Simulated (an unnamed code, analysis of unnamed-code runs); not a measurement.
# Cu_Li (+1) in a 64-atom cell of LiCl (Fm-3m), part 2 of 3

How does the lattice of LiCl (Fm-3m) respond to Cu_Li at charge +1, and which states lie at the filling edge? The model is a cell of 64 host atoms with 1 Li taken out and 1 Cu put in.

unnamed code; plane-wave PAW DFT, LDA; relaxation and single points of a defect supercell at fixed charge in a uniform background.

So far: Starting point; Relaxing the atoms, LDA.

## Step 2: Relaxing the atoms, LDA (continued)

Level of this step: plane-wave PAW DFT, LDA; relaxation of all atoms of a defect supercell at fixed charge in a uniform background (unnamed code).

The steps of the relaxation:

```
step  energy less that of the first step (eV)  largest force component (eV/Å)
   1                                   0.0000                          0.8174
   2                                  -0.4755                          0.3309
   3                                  -0.6016                          0.0424
   4                                  -0.6025                          0.0233
   5                                  -0.6046                          0.0340
   6                                  -0.6070                          0.0575
   7                                  -0.6160                          0.0810
   8                                  -0.5044                          0.4671
   9                                  -0.5456                          0.5453
  10                                  -0.6287                          0.0505
  11                                  -0.6284                          0.0394
  12                                  -0.6320                          0.0184
  13                                  -0.6322                          0.0115
  14                                  -0.6323                          0.0084
```

Relaxation steps 8, 9, 11 were tried and not accepted.

The atoms that moved most (Å, from the sites as typed, ahead of the random displacement, the mean shift of all atoms taken out):

```
atom      dx      dy      dz  length
Cl62   0.000  -0.180   0.000   0.180
Cl61   0.000   0.000  -0.180   0.180
Cl53   0.000   0.000   0.180   0.180
Cl46   0.000   0.180   0.000   0.180
Cl31  -0.079   0.000   0.000   0.079
Cl63   0.079   0.000   0.000   0.079
Li58   0.000   0.055   0.055   0.078
Li50   0.000   0.055  -0.055   0.077
```

The largest force component ends at 0.0084 eV/Å, within the tolerance of 0.01 eV/Å. The energy fell by 0.63 eV, counted from the randomly displaced start.

Neighbours of Cu57 at the end:

```csv
atom,distance (Å)
Cl61,2.302
Cl62,2.302
Cl53,2.302
Cl46,2.303
Cl31,2.561
Cl63,2.561
Li12,3.569
Li28,3.569
Li19,3.569
Li27,3.569
Li44,3.569
Li60,3.569
Li51,3.569
Li59,3.569
Li34,3.587
Li42,3.587
```

## Step 3: Single point on the relaxed structure

This run also reports how far each state near the gap is spread, and the spin density at the nuclei.

File qp1_M1.point/input.yaml:

```yaml
crystal:
  checkpoint: "../qp1_M1.relax_smeared.run"
  host: checkpoint
total_charge: 1
basis:
  ecutwfc: 420
  xc_grid: 2
hamiltonian:
  xc: lda
kpoints:
  mp_grid: { grid: [1, 1, 1] }
magnetization:
  spin_polarized: true
  initial_magnetization: 1
  spin_locking: { lock_magnetization: hard }
scf:
  occupations: { method: fermi_dirac, width: 0.01 }
  max_iter: 100
output:
  forces: true
  eigenvalues: true
  charged_corrections:
    epsilon: 3.15
    static_epsilon: 9.36
    defect_position: [0.5, 0.5, 0.5]
  eigenstates: { localisation: true }
  populations: true
  efg: {}
  band_densities: [{ bands: [v1, v1] }, { bands: [c1, c1] }]
  write_density: true
  write_potential: true
  volumetric_format: npy
checkpoint:
  write: "../qp1_M1.point.run"
  compress: false
  write_wavefunctions: false
  write_every: 100000
```

Command:

```console
$ dft run input.yaml --threads 4 --pin off --max-ram 7536MiB --backend cpu --events-out ev --progress --plain --runs-dir out
```

Numbers of over 12 decimals in the logs are rounded to 6 here.

The log of the run:

```text
[...]
crystal.checkpoint: the structure is that of <dir>, a `relax` run, at its step 14: its result, under lda at a charge of 1 e; 64 atoms read, 1 with a starting moment; no density is read with it (checkpoint.read); crystal.structure_sha256 for this input is
[...]
Crystal: 64 atoms, lattice volume = 978.845 Å³
Basis set: ecut = 420 eV, 19213 PW (Γ), exchange–correlation on 144×144×144 points (8 copies of the dense FFT grid, shifted against one another)
Bands: 232, of which v1, the nominal top of the filled ones, is band 168 counted from 1 (167 counted from 0)
Symmetry: 1 space group operations
[...]
k-points: 1
[...]
Starting moments: Σ|m| = 1 μB on 1 of 64 sites
[...]
SCF iter   1: F=—  HF=-46346.526583 eV  |F-HF|=—  |Δ(HF+E_count)|=         —  Δρ=4.68e-2 (↑1.99e-2 ↓4.68e-2)  dr2=3.44e1  dr2_m=2.10e0  M=1.000 μB ∫|m|=1.013 μB  β_m=0.30  ethr=3.10e-3  ⟨swp⟩=7.0  Hψ=2101  notcnv=0  defer=84
[...]
SCF iter  12: F=-46337.329627 eV  HF=-46337.329627 eV  |F-HF|=4.06e-9  |Δ(HF+E_count)|=   1.23e-8  Δρ=6.30e-7 (↑2.92e-7 ↓6.30e-7)  dr2=5.93e-9  dr2_m=7.05e-10  M=1.000 μB ∫|m|=1.080 μB  ethr=2.99e-11  ⟨swp⟩=30.5  Hψ=5092  notcnv=0
SCF 1 converged in 12 iterations: F = -46337.329627 eV  dr2 = 5.93e-9
[...]
SCF converged after 12 iterations
[...]
Magnetization: 1.0000 μB (168.0000 up, 167.0000 down)
Absolute magnetization: 1.0689 μB (∫|ρ↑−ρ↓|, with the PAW one-centre terms)
[...]
Per-site moments (μB) at R_I (Å): [(3.212956869444709e-6, 1.025788), (-3.572841088087117e-6, 1.019421), (3.350444483824891e-6, 1.015267), [... 61 left out ...]
Free energy (F): -46337.329627 eV
[...]
Internal energy: -46337.329599 eV  (E = F + TS)
E sigma→0 (E₀):  -46337.329613 eV
Entropy (-TS):   -0.000028 eV (-0.000 meV/atom)
Fermi energy:    3.449719 (↑ 5.830976, ↓ 3.449719) eV
[...]
--- Forces (eV/Å), atoms counted from 1 ---
  atom   1  Li     0.00009711     0.00015180    -0.00010050
  atom   2  Li     0.00005647     0.00003935     0.00025810
  [... 25 atoms left out ...]
  atom  28  Li    -0.00034539     0.00055688    -0.00013927
  [... 2 atoms left out ...]
  atom  31  Cl    -0.00042640    -0.00097550     0.00003433
  [... 14 atoms left out ...]
  atom  46  Cl     0.00015717    -0.00166467    -0.00051971
  [... 4 atoms left out ...]
  atom  51  Li     0.00038028     0.00054057     0.00051734
  [... 1 atom left out ...]
  atom  53  Cl     0.00006696    -0.00126826    -0.00708103
  [... 3 atoms left out ...]
  atom  57  Cu     0.00018416    -0.00382864    -0.00025562
  [... 2 atoms left out ...]
  atom  60  Li     0.00028473     0.00056756    -0.00004983
  atom  61  Cl    -0.00000956    -0.00053071     0.00771260
  atom  62  Cl    -0.00004443     0.00848298     0.00025922
  atom  63  Cl     0.00053498    -0.00113419    -0.00007234
  [... 1 atom left out ...]
  max |Σ_I F_I| component: 1.12e-7 eV/Å
--- PAW observables at the nuclei: V_zz in 10²¹ V/m², potentials from the cell's mean, atoms counted from 1 ---
  [... 54 lines on atoms farther from the defect left out ...]
  atom  28  Li V_zz =    +0.017167   η = 0.9746   by run symmetry: allowed
            electrostatic potential = -165.317289 V   contact ρ = 91.232864 e/Å³   contact ρ_s (e/Å³): all electrons -0.000608, valence -0.000598
  [... 4 lines on atoms farther from the defect left out ...]
  atom  31  Cl V_zz =    +2.077707   η = 0.0005   by run symmetry: allowed
[...]
atom  46  Cl V_zz =   +12.120971   η = 0.0264   by run symmetry: allowed
[...]
atom  51  Li V_zz =    +0.017099   η = 0.9764   by run symmetry: allowed
[...]
atom  53  Cl V_zz =   +12.121619   η = 0.0266   by run symmetry: allowed
[...]
atom  57  Cu V_zz =   -16.109602   η = 0.0006   by run symmetry: allowed
[...]
atom  60  Li V_zz =    +0.017176   η = 0.9728   by run symmetry: allowed
[...]
atom  61  Cl V_zz =   +12.122700   η = 0.0266   by run symmetry: allowed
[...]
atom  62  Cl V_zz =   +12.121471   η = 0.0268   by run symmetry: allowed
[...]
atom  63  Cl V_zz =    +2.074904   η = 0.0003   by run symmetry: allowed
[...]
--- Charged-cell corrections in eV (Makov–Payne, q = +1.000 e, ε = 3.150 of the electrons, 9.360 with the ions) ---
[...]
E_corr1          = +0.653148  (monopole, q²α_M/2εL)
  F Makov-Payne    = n/a  (the rows are of the electrons' constant alone; dft place-levels tells what screens the charge)
[...]
--- Band table (eV) ---
[...]
--- Löwdin populations: 64 sites ---
  site symbol       q [e]    m [muB]
     0     Li      2.3376    -0.0000
     1     Li      2.3381    -0.0000
  [... 25 atoms left out ...]
    27     Li      2.3423    -0.0002
  [... 2 atoms left out ...]
    30     Cl      7.5767    -0.0009
  [... 14 atoms left out ...]
    45     Cl      7.4587     0.1259
  [... 4 atoms left out ...]
    50     Li      2.3423    -0.0002
  [... 1 atom left out ...]
    52     Cl      7.4587     0.1258
  [... 3 atoms left out ...]
    56     Cu     18.0898     0.4401
  [... 2 atoms left out ...]
    59     Li      2.3423    -0.0002
    60     Cl      7.4587     0.1257
    61     Cl      7.4589     0.1256
    62     Cl      7.5767    -0.0009
  [... 1 atom left out ...]
  spilling = 0.006510 (of n_electrons = 335.000000)
--- Band densities, each state counted as filled ---
  window                                       electrons  max residual (eV)  cut levels
  bands: [v1, v1]                    1.000000 + 1.000000             2.2e-5           0
  bands: [c1, c1]                    1.000000 + 1.000000             1.4e-4           0
```

Wall time 29 s (4 threads of Arm Neoverse V1, shared host); peak memory 1.5 GiB.

From eigenstates.tsv, first k-point; energies on the run's zero. The participation number counts the atoms that a state is spread over, of 64; bands count from 0.

| spin | band | energy (eV) | occupation | participation | largest share on | share |
| --- | --- | --- | --- | --- | --- | --- |
| down | 161 | 2.428 | 1.00 | 15.9 | Cu57 | 0.17 |
| down | 162 | 2.428 | 1.00 | 15.9 | Cu57 | 0.17 |
| down | 163 | 2.573 | 1.00 | 36.3 | Cl37 | 0.04 |
| down | 164 | 2.582 | 1.00 | 35.0 | Cl13 | 0.04 |
| down | 165 | 2.582 | 1.00 | 35.0 | Cl6 | 0.04 |
| down | 166 | 3.361 | 1.00 | 3.4 | Cu57 | 0.50 |
| down | 167 | 3.538 | 0.00 | 3.6 | Cu57 | 0.48 |
| down | 168 | 8.571 | 0.00 | 10.2 | Cu57 | 0.27 |
| down | 169 | 9.031 | 0.00 | 51.9 | Li49 | 0.04 |
| down | 170 | 9.031 | 0.00 | 51.9 | Li41 | 0.04 |
| down | 171 | 9.049 | 0.00 | 53.4 | Cu57 | 0.03 |
| up | 162 | 2.385 | 1.00 | 20.4 | Cl24 | 0.07 |
| up | 163 | 2.567 | 1.00 | 36.0 | Cl37 | 0.04 |
| up | 164 | 2.575 | 1.00 | 34.6 | Cl6 | 0.04 |
| up | 165 | 2.575 | 1.00 | 34.6 | Cl13 | 0.04 |
| up | 166 | 2.929 | 1.00 | 5.2 | Cu57 | 0.36 |
| up | 167 | 3.150 | 1.00 | 4.0 | Cu57 | 0.43 |
| up | 168 | 8.512 | 0.00 | 9.4 | Cu57 | 0.29 |
| up | 169 | 9.021 | 0.00 | 51.6 | Li49 | 0.04 |
| up | 170 | 9.021 | 0.00 | 51.6 | Li41 | 0.04 |
| up | 171 | 9.042 | 0.00 | 53.3 | Cu57 | 0.04 |
| up | 172 | 9.102 | 0.00 | 54.7 | Cl8 | 0.02 |

Under LDA at the zone centre alone, the highest filled state is spin down, spread over 3 of 64 atoms, and the lowest empty one, 0.18 eV above it, is spin down, spread over 4 of 64 atoms.

Valence electrons by atom (Löwdin), nearest atoms first, with the excess over far atoms of the same element, which can also hold differences between inequivalent host sites (the log counts sites from 0):

```
atom  distance from the centre (Å)  electrons  excess
Cu57                          0.01     18.090       -
Cl62                          2.30      7.459  -0.125
Cl53                          2.30      7.459  -0.126
Cl61                          2.31      7.459  -0.125
Cl46                          2.31      7.459  -0.126
Cl63                          2.56      7.577  -0.008
Cl31                          2.56      7.577  -0.008
Li60                          3.56      2.342   0.004
```

The largest moments in the atoms' spheres: Cu57 0.50, Cl46 0.09, Cl53 0.09, Cl61 0.09, Cl62 0.09, Cl54 0.01 μB.

Isotropic hyperfine couplings from the contact spin densities (Fermi contact term with core polarisation, no dipolar part), the largest:

```csv
atom,isotope,distance from the centre (Å),contact spin density (e/Å³),A (MHz)
Cu57,63Cu,0.01,-0.909,-159.8
Cl62,35Cl,2.30,0.354,23.0
Cl61,35Cl,2.31,0.353,22.9
Cl53,35Cl,2.30,0.353,22.9
Cl46,35Cl,2.31,0.351,22.8
Li49,7Li,4.96,0.00831,2.1
Li41,7Li,4.95,0.00829,2.1
Cl31,35Cl,2.56,-0.0231,-1.5
Cl63,35Cl,2.56,-0.0231,-1.5
Cl37,35Cl,5.53,0.0111,0.7
```

Spin density in the ac plane at fractional y = 0.500, through the centre, with atoms of Li and Cl and Cu within 0.45 Å of it.

Values in units of 1e-1 e/Å³, 13 rows by 16 columns, each cell a mean:
```
 0.0  0.0  0.0  0.0  0.0  0.0  0.0  0.0  0.0  0.0  0.0  0.0  0.0  0.0  0.0  0.0
 0.0  0.0  0.0  0.0  0.0  0.0  0.0  0.1  0.1  0.0  0.0  0.0  0.0  0.0  0.0  0.0
 0.0  0.0  0.0  0.0  0.0  0.0  0.0  0.4  0.5  0.1  0.0  0.0  0.0  0.0  0.0  0.0
 0.0  0.0  0.0  0.0  0.0  0.0  0.0  0.3  0.3  0.1  0.0  0.0  0.0  0.0  0.0  0.0
 0.0  0.0  0.0  0.0  0.0  0.0  0.0  0.2  0.3  0.1  0.0  0.0  0.0  0.0  0.0  0.0
 0.0  0.0  0.0  0.0  0.0  0.0  0.0  1.1  2.3  0.0  0.0  0.0  0.0  0.0  0.0  0.0
 0.0  0.0  0.0  0.0  0.0  0.0  0.0  3.4  8.5 -0.1  0.0  0.0  0.0  0.0  0.0  0.0
 0.0  0.0  0.0  0.0  0.0  0.0  0.0  0.5  0.9  0.0  0.0  0.0  0.0  0.0  0.0  0.0
 0.0  0.0  0.0  0.0  0.0  0.0  0.0  0.4  0.5  0.1  0.0  0.0  0.0  0.0  0.0  0.0
 0.0  0.0  0.0  0.0  0.0  0.0  0.0  0.2  0.3  0.0  0.0  0.0  0.0  0.0  0.0  0.0
 0.0  0.0  0.0  0.0  0.0  0.0  0.0  0.3  0.4  0.1  0.0  0.0  0.0  0.0  0.0  0.0
 0.0  0.0  0.0  0.0  0.0  0.0  0.0  0.0  0.1  0.0  0.0  0.0  0.0  0.0  0.0  0.0
 0.0  0.0  0.0  0.0  0.0  0.0  0.0  0.0  0.0  0.0  0.0  0.0  0.0  0.0  0.0  0.0
```
Columns run along a (9.9 Å), rows up along c (9.9 Å). Atoms in or near the plane, at fractional coordinates: Li at (0.00, 0.00), Li at (0.24, 0.25), Cl at (0.00, 0.25), Cl at (0.25, 0.00), Li at (0.00, 0.50), Li at (0.24, 0.75), Cl at (0.00, 0.75), Cl at (0.24, 0.50), Li at (0.50, 0.00), Li at (0.76, 0.25), Cl at (0.50, 0.27), Cl at (0.74, 0.00), Cu at (0.50, 0.50), Li at (0.76, 0.75) and more.

Valence density in the ac plane at fractional y = 0.500, through the centre, with atoms of Li and Cl and Cu within 0.45 Å of it. It is the smooth field of the valence electrons, not physical close to the nuclei.

Values in e/Å³, 13 rows by 16 columns, each cell a mean:
```
 2  0  0  1  1  1  0  1  2  0  0  1  1  1  0  1
 0  0  0  0  0  0  0  0  0  0  0  0  0  0  0  0
 1  1  0  1  1  0  0  1  1  1  0  1  2  0  0  1
 1  1  0  2  2  0  1  1  1  1  0  1  3  0  0  1
 0  0  0  0  0  0  0  1  1  0  0  0  0  0  0  0
 1  0  0  1  1  0  0  3  5  0  0  1  1  1  0  0
 4  0  1  1  1  1  0 15 28  1  0  1  1  1  0  2
 0  0  0  1  1  0  0  1  1  0  0  1  1  0  0  0
 1  0  0  0  0  0  0  1  1  1  0  0  0  0  0  1
 1  1  0  3  3  0  1  1  1  1  0  2  4  0  1  1
 1  1  0  0  1  0  0  1  1  0  0  0  1  0  0  1
 0  0  0  0  1  0  0  0  0  0  0  0  1  0  0  0
 3  0  0  1  1  1  0  2  3  0  1  1  1  1  0  2
```
Columns run along a (9.9 Å), rows up along c (9.9 Å). Atoms in or near the plane, at fractional coordinates: Li at (0.00, 0.00), Li at (0.24, 0.25), Cl at (0.00, 0.25), Cl at (0.25, 0.00), Li at (0.00, 0.50), Li at (0.24, 0.75), Cl at (0.00, 0.75), Cl at (0.24, 0.50), Li at (0.50, 0.00), Li at (0.76, 0.25), Cl at (0.50, 0.27), Cl at (0.74, 0.00), Cu at (0.50, 0.50), Li at (0.76, 0.75) and more.

Electrostatic potential energy in the ac plane at fractional y = 0.500, through the centre, with atoms of Li and Cl and Cu within 0.45 Å of it. With pseudopotentials it is smooth inside the atoms' cores, unlike the true potential.

Values in eV, 13 rows by 16 columns, each cell a mean:
```
-12   4   4 -22 -33  -5   5  -7 -12   3   2 -27 -30  -1   6  -7
  4   7   8   5   4   7   8   6   5   7   8   5   4   7   8   5
-34  -4   5 -10 -11   4   5 -16 -23   1   6  -6 -14   2   3 -27
-40  -6   4 -15 -17   3   0 -39 -46 -10   5 -10 -20   0   2 -33
  1   7   7   5   4   7   6  -6 -10   4   8   5   4   7   8   3
 -5   5   4 -17 -19   3   4 -19 -25  -1   6 -12 -22  -1   6  -2
-24   1  -4 -42 -44  -5  -1 -41 -48 -12   2 -34 -47 -15   4 -16
  1   6   6  -6  -6   6   6  -7 -12   3   7  -2  -9   4   7   3
 -8   5   7   2   1   7   5 -16 -22   1   7   3   0   6   7  -4
-46  -9   3 -19 -21   2   0 -39 -46 -10   5 -13 -25  -1   0 -39
-21   1   6  -3  -4   6   6  -5 -10   4   7   0  -5   4   5 -15
  4   7   8   2   0   6   7   5   4   7   7   1   0   7   8   5
-20   2   3 -31 -43 -11   4 -14 -20   2  -1 -37 -40  -4   5 -13
```
Columns run along a (9.9 Å; values clipped at the 3rd and 97th percentile), rows up along c (9.9 Å). Atoms in or near the plane, at fractional coordinates: Li at (0.00, 0.00), Li at (0.24, 0.25), Cl at (0.00, 0.25), Cl at (0.25, 0.00), Li at (0.00, 0.50), Li at (0.24, 0.75), Cl at (0.00, 0.75), Cl at (0.24, 0.50), Li at (0.50, 0.00), Li at (0.76, 0.25), Cl at (0.50, 0.27), Cl at (0.74, 0.00), Cu at (0.50, 0.50), Li at (0.76, 0.75) and more.

[end of part 2 of 3]

[Logs are printed without paths, hosts, clocks, repeated set-up lines and the standing remarks that a program may print on its own settings, such as how far it seeks lower states.]

[Hosts, paths, dates, database ids (printed as entryN), source tags and the programs' standing remarks are cut or masked in the printed files.]

[A defect's name tells the site on which it was built; relaxed atoms can leave that site.]

[For some hosts the program warned that the k-mesh of the response run may be too coarse for force constants and the static dielectric constant; such warnings are not shown here.]
